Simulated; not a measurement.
# GaN (P6_3mc): Sn_Ga, q = −1, part 2 of 2

Wanted: the geometry of Sn_Ga at charge −1 in GaN (P6_3mc), and the states that it brings. We take a cell of 72 host atoms with 1 Ga taken out and 1 Sn put in.

Plane-wave PAW DFT, r2SCAN; relaxation and single points of a defect supercell at fixed charge in a uniform background.

So far: The structure; Geometry, r2SCAN.

**3. Levels and charges at this geometry**

Level of this step: plane-wave PAW DFT, r2SCAN; single point of a charged defect supercell on the structure relaxed with r2SCAN; PAW set soft_1.

The relaxed structure is kept and the sampling changed to a 2×2×2 shifted mesh. This run also reports how far each state near the gap is spread.

The sampling is now a 2×2×2 shifted mesh.

Contents of qm1.point/input.yaml:

```yaml
crystal:
  checkpoint: "../qm1.relax.run"
  host: checkpoint
total_charge: -1
basis:
  ecutwfc: 500
  xc_grid: 2
hamiltonian:
  xc: r2scan
  pseudopotentials: { kind: paw, paw: { folder: soft_1 } }
kpoints:
  mp_grid: { grid: [2, 2, 2], shift: [0.5, 0.5, 0.5] }
scf:
  occupations: { method: fermi_dirac, width: 0.01 }
  max_iter: 80
output:
  forces: true
  eigenvalues: true
  charged_corrections:
    epsilon: [5.83, 5.83, 6.02]
    static_epsilon: [10.1, 10.1, 11.19]
    defect_position: [0.444444, 0.555556, 0.499553]
  eigenstates: { localisation: true }
  populations: true
  band_densities: [{ bands: [v1, v1] }, { bands: [c1, c1] }]
  write_density: true
  write_potential: true
  volumetric_format: npy
  elf: true
checkpoint:
  read: "../qm1.relax.run"
  write: "../qm1.point.run"
  compress: false
  write_wavefunctions: false
  write_every: 100000
```

Launch:

```console
dft run input.yaml --threads 8 --pin off --max-ram 15073MiB --backend cpu --events-out ev --progress --plain --runs-dir out
```

Numbers of over 12 decimals in the logs are rounded to 6 here.

The log of the run:

```text
[...]
crystal.checkpoint: the structure is that of <dir>, a `relax` run, at its step 15: its result, under r2scan at a charge of -1 e; 72 atoms read, 0 with a starting moment; crystal.structure_sha256 for this input is
[...]
Crystal: 72 atoms, lattice volume = 818.845 Å³
Basis set: ecut = 500 eV, 20899 PW (Γ), exchange–correlation on 144×144×160 points (8 copies of the dense FFT grid, shifted against one another)
Bands: 397, of which v1, the nominal top of the filled ones, is band 325 counted from 1 (324 counted from 0)
Symmetry: 1 space group operations
[...]
k-points: 4 of 8 (time reversal used)
[...]
Stability of the state it starts from, as read at its close in the unpolarized treatment: not read negative (Ritz values of 1 − χ₀K, real part plus size of imaginary part, from 1.1 to 1.3, by its mixing steps under no symmetry)
[...]
SCF iter   8: F=-152582.038618 eV  HF=-152582.038618 eV  |F-HF|=9.60e-10  |Δ(HF+E_count)|=    0.00e0  Δρ=1.17e-6  dr2=8.54e-9  dr2_τ=1.00e-9  ethr=1.54e-11  ⟨swp⟩=8.0  Hψ=8561  notcnv=0
SCF 1 converged in 8 iterations: F = -152582.038618 eV  dr2 = 8.54e-9
[...]
SCF converged after 8 iterations
Free energy (F): -152582.038618 eV
[...]
Internal energy: -152582.038618 eV  (E = F + TS)
E sigma→0 (E₀):  -152582.038618 eV
Fermi energy:    12.397241 eV
[...]
--- Forces (eV/Å), atoms counted from 1 ---
  atom   1  Ga    -0.01425516    -0.00848844    -0.00471439
  atom   2  Ga    -0.01376673    -0.04239656    -0.00088614
  [... 7 atoms left out ...]
  atom  10  Ga    -0.01568758    -0.00012008     0.01084910
  atom  11  N      0.07625829     0.04365803     0.05021208
  [... 14 atoms left out ...]
  atom  26  Ga     0.01723148    -0.03575734     0.01045112
  [... 7 atoms left out ...]
  atom  34  Sn     0.01064645     0.01486773    -0.05751792
  atom  35  N     -0.03348015     0.00422503     0.04878326
  [... 4 atoms left out ...]
  atom  40  N     -0.04442084     0.03771011     0.01844377
  [... 2 atoms left out ...]
  atom  43  N      0.00116177    -0.07685945     0.04290184
  [... 14 atoms left out ...]
  atom  58  Ga     0.03605021     0.00730195     0.01167176
  [... 7 atoms left out ...]
  atom  66  Ga     0.02635804     0.02289840    -0.00252109
  [... 6 atoms left out ...]
  max |Σ_I F_I| component: 3.62e-3 eV/Å
[...]
F Makov-Payne    = n/a  (the rows are of the electrons' constant alone; dft place-levels tells what screens the charge)
[...]
--- Band table (eV) ---
[...]
[... further k-points left out ...]
--- Löwdin populations: 72 sites ---
  site symbol       q [e]
     0     Ga     12.1579
     1     Ga     12.1804
  [... 7 atoms left out ...]
     9     Ga     12.1797
    10      N      5.8591
  [... 14 atoms left out ...]
    25     Ga     12.1799
  [... 7 atoms left out ...]
    33     Sn     13.0325
    34      N      5.8590
  [... 4 atoms left out ...]
    39      N      5.8713
  [... 2 atoms left out ...]
    42      N      5.8585
  [... 14 atoms left out ...]
    57     Ga     12.1794
  [... 7 atoms left out ...]
    65     Ga     12.1799
  [... 6 atoms left out ...]
  spilling = 0.001824 (of n_electrons = 650.000000)
--- Band densities, each state counted as filled ---
  window                                       electrons  max residual (eV)  cut levels
  bands: [v1, v1]                               2.000000             1.3e-9           0
  bands: [c1, c1]                               2.000000             8.0e-5           0
```

Run time: 1.9 min. Hardware: 8 threads of Arm Neoverse V1, shared host; peak memory 7.4 GiB; 14 min of CPU time.

Reading the cycles: dr2 is the Hartree energy of the density residual (eV), the measure of convergence; HF is the Harris–Foulkes estimate of the energy, which meets the free energy F at convergence.

Under r2SCAN at a 2×2×2 shifted mesh the largest force component on this structure is 0.08 eV/Å.

From eigenstates.tsv, first k-point; energies on the run's zero. The participation number counts the atoms that a state is spread over, of 72; bands count from 0.

```
spin  band  energy (eV)  occupation  participation  largest share on  share
both   319        9.100        2.00           25.1               N36   0.12
both   320        9.149        2.00           38.8               N40   0.06
both   321        9.249        2.00           32.1               N47   0.08
both   322        9.421        2.00           23.5               N39   0.13
both   323        9.469        2.00           18.9               N40   0.16
both   324       11.747        2.00            6.9              Sn34   0.26
both   325       13.494        0.00           60.2              Sn34   0.04
both   326       14.014        0.00           34.7              Sn34   0.10
both   327       14.115        0.00           37.8              Sn34   0.10
both   328       14.491        0.00           64.6               N51   0.03
both   329       14.600        0.00           57.2              Sn34   0.04
```

Under r2SCAN at the first k-point of a 2×2×2 shifted mesh, the highest filled state is spread over 7 of 72 atoms, and the lowest empty one, 1.75 eV above it, is spread over 60 of 72 atoms.

Valence electrons by atom (Löwdin), nearest atoms first, with the excess over far atoms of the same element, which can also hold differences between inequivalent host sites (the log counts sites from 0):

```
atom  distance from the centre (Å)  electrons  excess
Sn34                          0.11     13.033       -
 N35                          2.11      5.859   0.028
 N43                          2.12      5.859   0.027
 N11                          2.12      5.859   0.028
 N40                          2.83      5.871   0.040
Ga26                          3.18     12.180   0.022
Ga58                          3.18     12.179   0.021
Ga66                          3.18     12.180   0.022
```

Smooth density of the highest filled band in the ac plane at fractional y = 0.556, through the centre, with atoms of Ga and N and Sn within 0.45 Å of it.

Values in Å⁻³, 13 rows by 16 columns, each cell a mean:
```
0.00 0.00 0.00 0.00 0.00 0.00 0.01 0.02 0.00 0.00 0.00 0.00 0.00 0.00 0.00 0.00
0.00 0.00 0.00 0.00 0.00 0.01 0.06 0.10 0.03 0.00 0.00 0.00 0.00 0.00 0.00 0.00
0.00 0.00 0.00 0.00 0.00 0.00 0.10 0.32 0.03 0.00 0.00 0.00 0.00 0.00 0.00 0.00
0.00 0.00 0.00 0.00 0.00 0.01 0.16 0.40 0.05 0.00 0.00 0.00 0.00 0.00 0.00 0.00
0.00 0.00 0.00 0.00 0.00 0.02 0.03 0.03 0.02 0.01 0.00 0.00 0.00 0.00 0.00 0.00
0.00 0.00 0.00 0.00 0.01 0.06 0.09 0.06 0.09 0.03 0.01 0.00 0.00 0.00 0.00 0.00
0.00 0.00 0.00 0.00 0.00 0.02 0.02 0.00 0.02 0.01 0.00 0.00 0.00 0.00 0.00 0.00
0.00 0.00 0.00 0.00 0.01 0.00 0.00 0.00 0.00 0.01 0.00 0.00 0.00 0.00 0.00 0.00
0.00 0.00 0.00 0.00 0.00 0.00 0.00 0.00 0.00 0.00 0.00 0.00 0.00 0.00 0.00 0.00
0.00 0.00 0.00 0.00 0.00 0.00 0.00 0.00 0.00 0.00 0.00 0.00 0.00 0.00 0.00 0.00
0.00 0.00 0.01 0.00 0.00 0.00 0.00 0.01 0.00 0.00 0.00 0.00 0.01 0.00 0.00 0.00
0.00 0.00 0.00 0.00 0.00 0.00 0.00 0.00 0.00 0.00 0.00 0.00 0.00 0.00 0.00 0.00
0.00 0.00 0.00 0.00 0.00 0.00 0.00 0.01 0.00 0.00 0.00 0.00 0.00 0.00 0.00 0.00
```
Columns run along a (9.5 Å), rows up along c (10.4 Å). Atoms in or near the plane, at fractional coordinates: Ga at (0.11, 0.50), N at (0.11, 0.19), Ga at (0.11, 0.00), N at (0.11, 0.69), Sn at (0.44, 0.51), N at (0.44, 0.18), Ga at (0.44, 0.98), N at (0.44, 0.77), Ga at (0.78, 0.50), N at (0.78, 0.19), Ga at (0.78, 0.00), N at (0.78, 0.69).

Smooth density of the lowest empty band in the ac plane at fractional y = 0.556, through the centre, with atoms of Ga and N and Sn within 0.45 Å of it.

Values in units of 1e-2 Å⁻³, 13 rows by 16 columns, each cell a mean:
```
 0.1  0.1  0.1  0.1  0.1  0.1  0.1  0.1  0.1  0.1  0.1  0.1  0.1  0.1  0.1  0.1
 0.1  0.2  0.1  0.1  0.1  0.0  0.3  0.4  0.1  0.0  0.1  0.1  0.2  0.1  0.1  0.1
 0.2  0.1  0.1  0.2  0.2  0.2  1.3  2.5  0.5  0.1  0.2  0.1  0.1  0.1  0.3  0.4
 0.2  1.9  1.1  0.1  0.2  0.1  0.5  0.8  0.2  0.1  0.1  0.2  1.9  0.9  0.1  0.3
 0.1  1.4  0.7  0.1  0.2  0.3  0.4  0.4  0.3  0.2  0.1  0.2  1.4  0.8  0.1  0.1
 0.2  0.2  0.2  0.2  0.2  0.7  0.9  0.9  0.9  0.5  0.3  0.2  0.2  0.2  0.2  0.2
 0.2 -0.2 -0.1  0.2  0.1  0.2  0.3  0.4  0.3  0.2  0.1  0.2 -0.3  0.1  0.1  0.1
 0.1  0.2  0.2  0.1  0.1  0.1  0.1  0.1  0.1  0.1  0.1  0.1  0.2  0.1  0.1  0.0
 0.1  0.1  0.1  0.1  0.2  0.2  0.1  0.1  0.2  0.2  0.1  0.1  0.1  0.1  0.2  0.2
 0.1  0.4  0.2  0.1  0.3  0.2  0.2  0.3  0.1  0.2  0.2  0.1  0.3  0.2  0.2  0.3
 0.2  2.1  1.0  0.1  0.2  0.1  1.3  2.3  0.5  0.1  0.1  0.2  1.8  1.3  0.1  0.1
 0.1  0.2  0.2  0.1  0.1  0.1  0.2  0.4  0.1  0.1  0.1  0.1  0.3  0.1  0.1  0.2
 0.2 -0.1  0.0  0.1  0.1  0.1  0.2  0.2  0.2  0.1  0.1  0.1 -0.1  0.1  0.2  0.2
```
Columns run along a (9.5 Å), rows up along c (10.4 Å). Atoms in or near the plane, at fractional coordinates: Ga at (0.11, 0.50), N at (0.11, 0.19), Ga at (0.11, 0.00), N at (0.11, 0.69), Sn at (0.44, 0.51), N at (0.44, 0.18), Ga at (0.44, 0.98), N at (0.44, 0.77), Ga at (0.78, 0.50), N at (0.78, 0.19), Ga at (0.78, 0.00), N at (0.78, 0.69).

ELF in the ac plane at fractional y = 0.556, through the centre, with atoms of Ga and N and Sn within 0.45 Å of it. It is the smooth field of the valence electrons, not physical close to the nuclei.

Ten even steps from '0' (0.00) to '9' (0.79), each cell a mean:
```
310013676310002577420012577
522223676321112467522223687
421112443123331234321113566
100001111269984112100001233
123332112598698321123332122
378885222695389422378885222
698698422599997422698698422
795289521244543212795289522
599998411233333211699997311
256664113554445411356654100
121122113431024421121122111
210002232310002333210002354
420012564220012356310013677
522224676322223577522223687
421113566311112566421113566
100001233100001233210001233
123321111122321121123332122
479985222368875222378986322
697698422698798422598699422
795389422795289522796279522
699997312699898411589998411
356653100368874100245654200
221122111122222111121112111
210002454210012355310002344
```
Columns run along a (9.5 Å), rows up along c (10.4 Å). Atoms in or near the plane, at fractional coordinates: Ga at (0.11, 0.50), N at (0.11, 0.19), Ga at (0.11, 0.00), N at (0.11, 0.69), Sn at (0.44, 0.51), N at (0.44, 0.18), Ga at (0.44, 0.98), N at (0.44, 0.77), Ga at (0.78, 0.50), N at (0.78, 0.19), Ga at (0.78, 0.00), N at (0.78, 0.69).

From the caveats of place-levels on the r2SCAN run of this state at a 2×2×2 shifted mesh, each cut to its opening words:

- charge −1: it parts from the run at its places by a charge that spreads by about 1.9 Å along one vector (1.8 Å or more is wide), by its potential at epsilon [5.83, 5.83, [...]
- charge −1: the far atoms show a dipole or second moment of the defect's charge, for which the correction takes or leaves out 0.059 eV: further moments aren't read, and [...]
- charge −1: its displacements don't fall off away from the defect: farther atoms stand 0.031 Å off the host's places

**4. What came out**

```
charge                                                                 : −1
total moment                                                           : none, the run has no spin polarisation
energy gained in the first finished relaxation of this state as set up : 2.94 eV, from the randomly displaced start
largest displacement from the ideal sites                              : 0.88 Å
neighbours of Sn34                                                     : N 2.16, N 2.16, N 2.16, N 2.72, Ga 3.18, Ga 3.18, Ga 3.18, Ga 3.18, Ga 3.19, Ga 3.19, Ga 3.19, Ga 3.19, Ga 3.19 Å
move of Sn34 off its site                                              : 0.11 Å
highest filled state at the first k-point                              : spread over 7 of 72 atoms
lowest empty state at the first k-point                                : 1.75 eV above it, spread over 60 of 72 atoms
```

What this shows: At charge −1 the cell relaxes by 2.94 eV from its start (a figure that depends in part on that start) in its first finished relaxation; after the last one (r2SCAN) atoms stand up to 0.88 Å from the ideal sites; at the first k-point the highest filled state is spread over 7 of 72 atoms and the lowest empty one lies 1.75 eV above it. place-levels (r2SCAN) holds charge −1 at 0 μB, and puts (0/−1) at 3.86 eV (with band filling) above the valence top, with a gap of 2.35 eV. The energy fell by 2.936 eV from the randomly displaced start; against the sites as typed, N40 ends farthest off, by 0.88 Å. Against a neutral run at the same places, place-levels reads the difference in charge as wide (1.91 Å where it is widest against the cell, wide from 1.80 Å); the carrier so read can be that of either run. What this leaves open: r2SCAN makes the gap too small and tends to spread out bound carriers; spin–orbit coupling, which can matter with heavy atoms, is left out.

[Logs are printed without paths, hosts, clocks, repeated set-up lines and the standing remarks that a program may print on its own settings, such as how far it seeks lower states.]

[Hosts, paths, dates, database ids (printed as entryN), source tags and the programs' standing remarks are cut or masked in the printed files.]

[A defect's name tells the site on which it was built; relaxed atoms can leave that site.]

[For some hosts the program warned that the k-mesh of the response run may be too coarse for force constants and the static dielectric constant; such warnings are not shown here.]
